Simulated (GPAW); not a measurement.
The P K edge of atom 4 in CaP2Pd2 (I4/mmm), with 1 P at 2.16 Å and 4 Pd at 2.47 Å (5-fold, site symmetry 4mm), was computed in 2 ways: excited-electron core hole (neutral cell) and no core hole. Program and functional: GPAW, LDA, Gaussian full width 0.9 eV up to 4 eV, rising linearly to 3.5 eV at 25 eV; cells of 5 and 25 atoms (the run without a hole in the smaller).

Each run is counted from its own lowest empty level or Fermi level and scaled to a mean of 1 over its first 20 eV.

| E (eV) | run 1 | run 2 |
| --- | --- | --- |
| -2.0 | 0.00 | 0.00 |
| -1.5 | 0.00 | 0.00 |
| -1.0 | 0.00 | 0.00 |
| -0.5 | 0.10 | 0.09 |
| 0.0 | 0.52 | 0.45 |
| 0.5 | 0.80 | 0.80 |
| 1.0 | 0.77 | 1.07 |
| 1.5 | 0.85 | 1.36 |
| 2.0 | 0.92 | 1.37 |
| 2.5 | 0.79 | 1.13 |
| 3.0 | 0.71 | 1.31 |
| 3.5 | 1.03 | 1.99 |
| 4.0 | 1.56 | 2.29 |
| 4.5 | 1.84 | 1.88 |
| 5.0 | 1.80 | 1.43 |
| 5.5 | 1.54 | 1.20 |
| 6.0 | 1.35 | 1.25 |
| 6.5 | 1.46 | 1.39 |
| 7.0 | 1.63 | 1.35 |
| 7.5 | 1.64 | 1.17 |
| 8.0 | 1.51 | 0.98 |
| 8.5 | 1.28 | 0.78 |
| 9.0 | 0.98 | 0.59 |
| 9.5 | 0.74 | 0.50 |
| 10.0 | 0.65 | 0.53 |
| 10.5 | 0.67 | 0.60 |
| 11.0 | 0.71 | 0.65 |
| 11.5 | 0.73 | 0.68 |
| 12.0 | 0.73 | 0.70 |
| 12.5 | 0.73 | 0.72 |
| 13.0 | 0.74 | 0.73 |
| 13.5 | 0.74 | 0.75 |
| 14.0 | 0.74 | 0.77 |
| 14.5 | 0.76 | 0.81 |
| 15.0 | 0.80 | 0.86 |
| 15.5 | 0.85 | 0.90 |
| 16.0 | 0.89 | 0.93 |
| 16.5 | 0.93 | 0.94 |
| 17.0 | 0.95 | 0.91 |
| 17.5 | 0.94 | 0.87 |
| 18.0 | 0.91 | 0.83 |
| 18.5 | 0.88 | 0.79 |
| 19.0 | 0.84 | 0.76 |
| 19.5 | 0.81 | 0.74 |
| 20.0 | 0.79 | 0.73 |
| 20.5 | 0.78 | 0.72 |
| 21.0 | 0.77 | 0.73 |
| 21.5 | 0.77 | 0.74 |
| 22.0 | 0.77 | 0.75 |
| 22.5 | 0.77 | 0.75 |
| 23.0 | 0.77 | 0.75 |
| 23.5 | 0.76 | 0.74 |
| 24.0 | 0.75 | 0.73 |
| 24.5 | 0.74 | 0.71 |
| 25.0 | 0.72 | 0.70 |
| 25.5 | 0.70 | 0.69 |
| 26.0 | 0.69 | 0.68 |
| 26.5 | 0.69 | 0.70 |
| 27.0 | 0.69 | 0.72 |
| 27.5 | 0.71 | 0.76 |
| 28.0 | 0.74 | 0.81 |
| 28.5 | 0.78 | 0.85 |
| 29.0 | 0.82 | 0.89 |
| 29.5 | 0.86 | 0.90 |
| 30.0 | 0.88 | 0.90 |
| 30.5 | 0.89 | 0.89 |
| 31.0 | 0.89 | 0.87 |
| 31.5 | 0.89 | 0.85 |
| 32.0 | 0.88 | 0.84 |

**Question.** Which run is which?

Run 1: no core hole (area from −2 to 6 eV 7.0, main maxima 1.9 eV (0.93), 4.7 eV (1.85), 7.3 eV (1.65) and 17.1 eV (0.95)). Run 2: excited-electron core hole (neutral cell) (area from −2 to 6 eV 8.5, main maxima 1.8 eV (1.41), 3.9 eV (2.30), 6.7 eV (1.39) and 16.3 eV (0.94)). With each curve scaled to its own mean, the area from −2 to 6 eV with the hole is 8.5 against 7.0, and the centre of weight from −1 to 20 eV moves by -0.6 eV: the hole pulls the absorber's empty states down.

Measured cost of the runs behind these results (GPAW, LDA, CaP2Pd2, cutoff 430 eV), all on 4 MPI ranks of Arm Neoverse V2, shared host:

| run | atoms | k-mesh | spectrum's k-mesh | empty bands | core hole | wall time |
| --- | --- | --- | --- | --- | --- | --- |
| SCF | 5 | 8×8×8 | – | – | – | 28 s |
| core-level spectrum | 5 | 11×11×11 | 10×10×10 | 63 | – | 2.2 min |
| core-level spectrum | 25 | 4×4×4 | 5×5×5 | 300 | XCH | 21 min |

[Hosts, paths, dates, database ids (printed as entryN), source tags and the programs' standing remarks are cut or masked in the printed files.]

[Lists of maxima count a maximum above −3 eV only where it reaches 4 % of the highest in the window and stands out from its surroundings by 2 % of it (1.5 % where it reaches 55 %); shoulders and weaker maxima are passed over, and of the rest the first, up to two pre-edge ones and the few strongest are named.]
